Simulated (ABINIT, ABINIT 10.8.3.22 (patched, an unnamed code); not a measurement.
# NaH (Fm-3m): changed settings of a GW run in ABINIT

A base run on NaH (Fm-3m), then changed inputs.

Method: PBE and many-body steps on it, plane waves, in ABINIT 10.8.3.22 (patched build).

## (1) Starting point

The structure is cubic, space group Fm-3m (No. 225). Conventional cell: a = 4.773 Å, b = 4.773 Å, c = 4.773 Å, α = 90.00°, β = 90.00°, γ = 90.00°. Nearest to Na lie 6 H at 2.39 Å. H has 6 Na at 2.39 Å nearest. Farther neighbours are not listed.

The cell and positions are those that the Materials Project relaxed with its own functionals (PBE, PBE+U or r2SCAN), kept fixed.

## (2) Screening, 4×4×4 mesh, 38 bands, screening to 141.5 eV

This step: ABINIT 10.8.3.22 (patched build); RPA screening on PBE, plane waves, norm-conserving pseudopotentials.

The RPA dielectric matrix is built and inverted for each q.

Contents of run.abi:

```
acell 3*1.0 Angstrom
rprim 
  -0.000000000000 2.386421665200 2.386421665200
  2.386421665200 -0.000000000000 2.386421665200
  2.386421665200 2.386421665200 -0.000000000000
ntypat 2
znucl 11 1
natom 2
typat 1 2
xred 
  0.000000000000 0.000000000000 0.000000000000
  0.500000000000 0.500000000000 0.500000000000
pp_dirpath "pseudos"
pseudos "Na.upf, H.upf"
ecut 38
ngkpt 4 4 4
nshiftk 1
shiftk 0 0 0
kptopt 1
chksymbreak 0
istwfk *1
occopt 1
irdwfk 1
optdriver 3
nband 38
ecuteps 5.2
inclvkb 2
awtr 1
symchi 1
indata_prefix "in"
outdata_prefix "out"
tmpdata_prefix "tmp"
```

Command:

```bash
$ abinit run.abi > log
```

Log:

```text
.Version 10.8.3.22 of ABINIT. v10.8.2 released Aug 2026.

 Symmetries : space group Fm -3 m (#225); Bravais cF (face-center cubic)
[... echo of the input left out ...]
== DATASET  1 ==================================================================
-   mpi_nproc: 1, omp_nthreads: -1 (-1 if OMP is not activated)

--- !DatasetInfo
iteration_state: {dtset: 1, }
dimensions: {natom: 2, nkpt: 8, mband: 38, nsppol: 1, nspinor: 1, nspden: 1, mpw: 2085, }
cutoff_energies: {ecut:  38.0, pawecutdg:  -1.0, }
electrons: {nelect:   1.00000000E+01, charge:   0.00000000E+00, occopt:   1.00000000E+00, tsmear:   1.00000000E-02, }

 SCREENING: Calculation of the susceptibility and dielectric matrices

 Based on a program developped by R.W. Godby, V. Olevano, G. Onida, and L. Reining.
 Incorporated in ABINIT by V. Olevano, G.-M. Rignanese, and M. Torrent.
.Using double precision arithmetic ; gwpc =  8

[... cell and pseudopotentials left out ...]
--------------------------------------------------------------------------------

 ==== K-mesh for the wavefunctions ====
 Number of points in the irreducible wedge :     8
[... list of points left out ...]
 Together with 48 symmetry operations and time-reversal symmetry
 yields    64 points in the full Brillouin Zone.

 ==== Q-mesh for the screening function ====
 Number of points in the irreducible wedge :     8
[... list of points left out ...]
 Together with 48 symmetry operations and time-reversal symmetry
 yields    64 points in the full Brillouin Zone.

 setmesh: FFT mesh size selected  =    24x   24x   24
          total number of points  =        13824

 vcoul_init : cutoff-mode = AUXILIARY_FUNCTION
 q-points for optical limit:   1
     1)      0.000010    0.000020    0.000030

- screening: taking advantage of time-reversal symmetry
- Maximum band index for partially occupied states nbvw = 5
- Remaining bands to be divided among processors   nbcw = 33
- Number of bands treated by each node ~33

 Number of electrons calculated from density =   10.0000; Expected =   10.0000
 average of density, n =  0.054517
 r_s =    1.6360
 omega_plasma =   22.5228 [eV]

 calculating chi0 at frequencies [eV] :
  1    0.000000E+00    0.000000E+00
  2    0.000000E+00    2.252276E+01

--------------------------------------------------------------------------------
  q-point number  1        q = ( 0.000000, 0.000000, 0.000000) [r.l.u.]
--------------------------------------------------------------------------------
[... chi0 elements left out ...]
 For q-point:  0.000010 0.000020 0.000030
  dielectric constant =   2.8837
  dielectric constant without local fields =   3.1909

  Average fulfillment of the sum rule on Im[epsilon] for q-point    1 :     41.17  [%]
[... wings left out ...]
  q-point number  2        q = ( 0.250000, 0.000000, 0.000000) [r.l.u.]
--------------------------------------------------------------------------------
[... chi0 elements left out ...]
  Average fulfillment of the sum rule on Im[epsilon] for q-point    2 :     53.72  [%]

 [... 6 further q-points ...]
```

Elapsed: 5.7 s, on 1 MPI rank of Arm Neoverse V2, shared host; peak memory 0.14 GiB.

Numbers from this step:

```
ε∞ with local fields, on this mesh, along the program's q direction : 2.884
the same without local fields                                       : 3.191
plasma frequency                                                    : 22.52 eV
plane waves in the screening matrix                                 : 113
```

Local fields lower ε∞ by 10 %. On a Γ-centred mesh this coarse the value itself is usually too large, while a short band sum pulls it down.

## (3) Base

The self-energy is evaluated for the states that the input lists, and the levels follow from it, in one-shot runs by the linearised quasiparticle equation.

This step: G0W0 on PBE, plane waves, norm-conserving pseudopotentials.

Edit run.abi of step 2 so:

```diff
@@ -23,8 +23,19 @@
 irdwfk 1
-optdriver 3
+optdriver 4
 nband 38
+gwcalctyp 0
+ecutsigx 38
+symsigma 1
+nkptgw 3
+kptgw 
+  -0.2500000000 0.5000000000 0.2500000000
+  0.5000000000 0.0000000000 0.0000000000
+  0.0000000000 0.0000000000 0.0000000000
+bdgw 
+  4 7
+  3 7
+  2 9
 ecuteps 5.2
-inclvkb 2
-awtr 1
-symchi 1
+irdscr 1
+ppmodel 1
 indata_prefix "in"
```

Command:

```bash
$ abinit run.abi > log
```

Log:

```text
.Version 10.8.3.22 of ABINIT. v10.8.2 released Aug 2026.

 Symmetries : space group Fm -3 m (#225); Bravais cF (face-center cubic)
[... echo of the input left out ...]
== DATASET  1 ==================================================================
-   mpi_nproc: 1, omp_nthreads: -1 (-1 if OMP is not activated)

--- !DatasetInfo
iteration_state: {dtset: 1, }
dimensions: {natom: 2, nkpt: 8, mband: 38, nsppol: 1, nspinor: 1, nspden: 1, mpw: 2085, }
cutoff_energies: {ecut:  38.0, pawecutdg:  -1.0, }
electrons: {nelect:   1.00000000E+01, charge:   0.00000000E+00, occopt:   1.00000000E+00, tsmear:   1.00000000E-02, }

 SIGMA: Calculation of the GW corrections

 Based on a program developped by R.W. Godby, V. Olevano, G. Onida, and L. Reining.
 Incorporated in ABINIT by V. Olevano, G.-M. Rignanese, and M. Torrent.
.Using double precision arithmetic ; gwpc =  8

[... cell and pseudopotentials left out ...]
--------------------------------------------------------------------------------

 ==== K-mesh for the wavefunctions ====
 Number of points in the irreducible wedge :     8
[... list of points left out ...]
 Together with 48 symmetry operations and time-reversal symmetry
 yields    64 points in the full Brillouin Zone.

 ==== Q-mesh for screening function ====
 Number of points in the irreducible wedge :     8
[... list of points left out ...]
 Together with 48 symmetry operations and time-reversal symmetry
 yields    64 points in the full Brillouin Zone.

 vcoul_init : cutoff-mode = AUXILIARY_FUNCTION
 q-points for optical limit:   1
     1)      0.000010    0.000020    0.000030
 setmesh: FFT mesh size selected  =    36x   36x   36
          total number of points  =        46656

 Number of electrons calculated from density =   10.0000; Expected =   10.0000
 average of density, n =  0.054517
 r_s =    1.6360
 omega_plasma =   22.5228 [eV]

 === KS Band Gaps ===
  >>>> For spin  1
   Minimum direct gap =   4.7080 [eV], located at k-point      :   0.5000  0.0000  0.0000
   Fundamental gap    =   3.8291 [eV], Top of valence bands at :  -0.2500  0.5000  0.2500
                                       Bottom of conduction at :   0.5000  0.0000  0.0000
 SIGMA fundamental parameters:
 PLASMON POLE MODEL  1
 number of plane-waves for SigmaX                 2085
 number of plane-waves for SigmaC and W            113
 number of plane-waves for wavefunctions          2085
 number of bands                                    38
 number of independent spin polarizations            1
 number of spinorial components                      1
 number of k-points in IBZ                           8
 number of q-points in IBZ                           8
 number of symmetry operations                      48
 number of k-points in BZ                           64
 number of q-points in BZ                           64
 number of frequencies for dSigma/dE                 9
 frequency step for dSigma/dE [eV]                0.25
 number of omega for Sigma on real axis              0
 max omega for Sigma on real axis  [eV]           0.00
 zcut for avoiding poles [eV]                     0.10

 EPSILON^-1 parameters (SCR file):
 dimension of the eps^-1 matrix on file            113
 dimension of the eps^-1 matrix used               113
 number of plane-waves for wavefunctions          2085
 number of bands                                    38
 number of q-points in IBZ                           8
 number of frequencies                               2
 number of real frequencies                          1
 number of imag frequencies                          1

 matrix elements of self-energy operator (all in [eV])

 Perturbative Calculation

--- !SelfEnergy_ee
iteration_state: {dtset: 1, }
kpoint     : [  -0.250,    0.500,    0.250, ]
spin       : 1
KS_gap     :    6.132
QP_gap     :    8.403
Delta_QP_KS:    2.271
data: !SigmaeeData |
     Band     E0 <VxcDFT>   SigX SigC(E0)      Z dSigC/dE  Sig(E)    E-E0       E
        4 -22.617 -29.035 -40.946   5.739   0.800  -0.250 -33.973  -4.938 -27.555
        5  -0.504 -10.693 -14.267   1.724   0.770  -0.299 -12.117  -1.424  -1.928
        6   5.628  -7.523  -3.223  -3.268   0.820  -0.219  -6.676   0.847   6.475
        7   5.628  -7.523  -3.223  -3.268   0.820  -0.219  -6.676   0.847   6.475

--- !SelfEnergy_ee
iteration_state: {dtset: 1, }
kpoint     : [   0.500,    0.000,    0.000, ]
spin       : 1
KS_gap     :    4.708
QP_gap     :    6.955
Delta_QP_KS:    2.247
data: !SigmaeeData |
     Band     E0 <VxcDFT>   SigX SigC(E0)      Z dSigC/dE  Sig(E)    E-E0       E
        3 -22.592 -29.105 -41.016   5.758   0.799  -0.252 -34.021  -4.917 -27.508
        4 -22.592 -29.105 -41.016   5.758   0.799  -0.252 -34.021  -4.917 -27.508
[...]
--- !SelfEnergy_ee
iteration_state: {dtset: 1, }
kpoint     : [   0.000,    0.000,    0.000, ]
spin       : 1
KS_gap     :   14.468
QP_gap     :   17.398
Delta_QP_KS:    2.931
data: !SigmaeeData |
     Band     E0 <VxcDFT>   SigX SigC(E0)      Z dSigC/dE  Sig(E)    E-E0       E
[...]
7  15.444  -6.474  -1.257  -4.427   0.889  -0.124  -5.771   0.702  16.147
        8  15.444  -6.474  -1.257  -4.427   0.889  -0.124  -5.771   0.702  16.147
        9  15.444  -6.474  -1.257  -4.427   0.889  -0.124  -5.771   0.702  16.147

== END DATASET(S) ==============================================================
================================================================================

 -outvars: echo values of variables after computation  --------
           etotal      0.0000000000E+00
            nband          38
             nkpt           8
          spgroup         225
 [... the other variables as echoed above ...]

 Calculation completed.
```

Elapsed: 5.8 s, on 1 MPI rank; peak memory 0.15 GiB.

Numbers from this step:

- G0W0 gap on the points computed: 5.996 eV
- starting gap on the mesh: 3.829 eV
- k of the valence top: -0.25, 0.5, 0.25
- k of the conduction bottom: 0.5, 0, 0
- Z at the valence top: 0.77
- Z at the conduction bottom: 0.83
- least direct G0W0 gap on the computed points: 6.955 eV

The gap on the mesh goes from 3.83 eV to 6.00 eV, a correction of +2.17 eV.

## (4) Another k mesh than the file's

Edit run.abi of step 3 so:

```diff
@@ -15,3 +15,3 @@
 ecut 38
-ngkpt 4 4 4
+ngkpt 5 5 5
 nshiftk 1
```

Command:

```bash
$ abinit run.abi > log
```

Log:

```text
.Version 10.8.3.22 of ABINIT. v10.8.2 released Aug 2026.

 Symmetries : space group Fm -3 m (#225); Bravais cF (face-center cubic)
================================================================================
 Values of the parameters that define the memory need of the present run
     intxc =       0    ionmov =       0      iscf =       7    lmnmax =       4
     lnmax =       4     mgfft =      36  mpssoang =       2    mqgrid =    3001
     natom =       2  nloc_mem =       1    nspden =       1   nspinor =       1
    nsppol =       1      nsym =      48    n1xccc =       0    ntypat =       2
    occopt =       1   xclevel =       2
-    mband =          38        mffmem =           1         mkmem =          10
       mpw =        2085          nfft =       46656          nkpt =          10
================================================================================
  Rough estimation (10% accuracy) of disk space for files :
================================================================================

--------------------------------------------------------------------------------
------------- Echo of variables that govern the present computation ------------
--------------------------------------------------------------------------------
 -outvars: echo values of preprocessed input variables --------
            acell      1.8897261259E+00  1.8897261259E+00  1.8897261259E+00 Bohr

             bdgw           4       7       3       7       2       9
      chksymbreak           0
             ecut      3.80000000E+01 Hartree
          ecuteps      5.20000000E+00 Hartree
         ecutsigx      3.80000000E+01 Hartree
          ecutwfn      3.80000000E+01 Hartree
-          fftalg         112
           irdscr           1
           irdwfk           1

[...]
SIGMA: Calculation of the GW corrections

 Based on a program developped by R.W. Godby, V. Olevano, G. Onida, and L. Reining.
 Incorporated in ABINIT by V. Olevano, G.-M. Rignanese, and M. Torrent.
.Using double precision arithmetic ; gwpc =  8

 Real(R)+Recip(G) space primitive vectors, cartesian coordinates (Bohr,Bohr^-1):
 R(1)=  0.0000000  4.5096834  4.5096834  G(1)= -0.1108725  0.1108725  0.1108725
 R(2)=  4.5096834  0.0000000  4.5096834  G(2)=  0.1108725 -0.1108725  0.1108725
 R(3)=  4.5096834  4.5096834  0.0000000  G(3)=  0.1108725  0.1108725 -0.1108725
 Unit cell volume ucvol=  1.8342906E+02 bohr^3
 Angles (23,13,12)=  6.00000000E+01  6.00000000E+01  6.00000000E+01 degrees

--- Pseudopotential description ------------------------------------------------
- Na Generated using ONCVPSP code by D. R. Hamann
- 11.00000   9.00000  171031                  znucl, zion, pspdat
12 -101130 1 -1 1992                          pspcod,pspxc,lmax,lloc,mmax
     nproj     2     2
  pspatm : epsatm=    9.36084378
         --- l  ekb(1:nproj) -->
[...]
1   -6.743718   -2.407365
 pspatm: atomic psp has been read  and splines computed

- H Generated using ONCVPSP code by D. R. Hamann
-  1.00000   1.00000  171031                  znucl, zion, pspdat
12 -101130 1 -1 1166                          pspcod,pspxc,lmax,lloc,mmax
     nproj     2     1
  pspatm : epsatm=    0.36186929
         --- l  ekb(1:nproj) -->
             0   -1.701123   -0.534484
             1   -0.503321
 pspatm: atomic psp has been read  and splines computed

   9.72271307E+01                                ecore*ucvol(ha*bohr**3)
--------------------------------------------------------------------------------

--- !ERROR
message: |
    Cannot continue, basic dimensions/parameters reported in the header do not agree with input file.
    Check consistency between the content of the WFK external file and the input file.

--- from the log ---
Cannot continue, basic dimensions/parameters reported in the header do not agree with input file.
    Check consistency between the content of the WFK external file and the input file.
```

Wall time 0.85 s (1 MPI rank); peak memory 0.05 GiB.

The run stopped with an error after 0.85 s.

The program's words: Cannot continue, basic dimensions/parameters reported in the header do not agree with input file. Check consistency between the content of the WFK external file and the input file.

The fault put into this input: another k mesh than the file's.

## (5) Side by side

Times are wall times on 1 MPI rank of Arm Neoverse V2, shared host, good to a factor of about two. A run's time includes the screening step that it read.

```
 run   mesh  bands  screening cutoff (eV)  DFT gap (eV)  gap on the mesh (eV)  direct (eV)  ε∞ used  time
base  4×4×4     38                  141.5         3.829                 5.996        6.955     2.88  12 s
```

## (6) What came out

| Quantity | Value |
| --- | --- |
| base | 5.996 eV |
| known limits | not at the basis limit; coarse k mesh |

**Reading.** Bands and cutoff are finite, so the gap is not at the basis limit. The miss can reach some tenths of an eV and take either sign; the mesh is an error of its own. In the G0W0 run levels were corrected at 3 k points alone, so a gap called «on the mesh» is the least over those, and an edge elsewhere would be missed. The 4×4×4 mesh is coarse for this cell, which bears on the long-range parts of exchange and screening.

[Paths, hosts, dates, memory and timing lines, banners, echoed tables and standing remarks are left out of the program output.]

[Logs are printed without paths, hosts, clocks, repeated set-up lines and the standing remarks that a program may print on its own settings, such as how far it seeks lower states.]

[Runs of the session that timed out or met a known fault of the program may be left out.]

[Hosts, paths, dates, database ids (printed as entryN), source tags and the programs' standing remarks are cut or masked in the printed files.]

[G0W0 gaps are taken among the corrected bands and points alone; a level outside them can change the order at an edge.]

[Where the unnamed code stands beside ABINIT at settings called matched, ABINIT's density can come from a denser mesh and the files from another edition; pairs whose starting gaps differed by over 0.03 eV were left out, so agreement reads better than it is.]
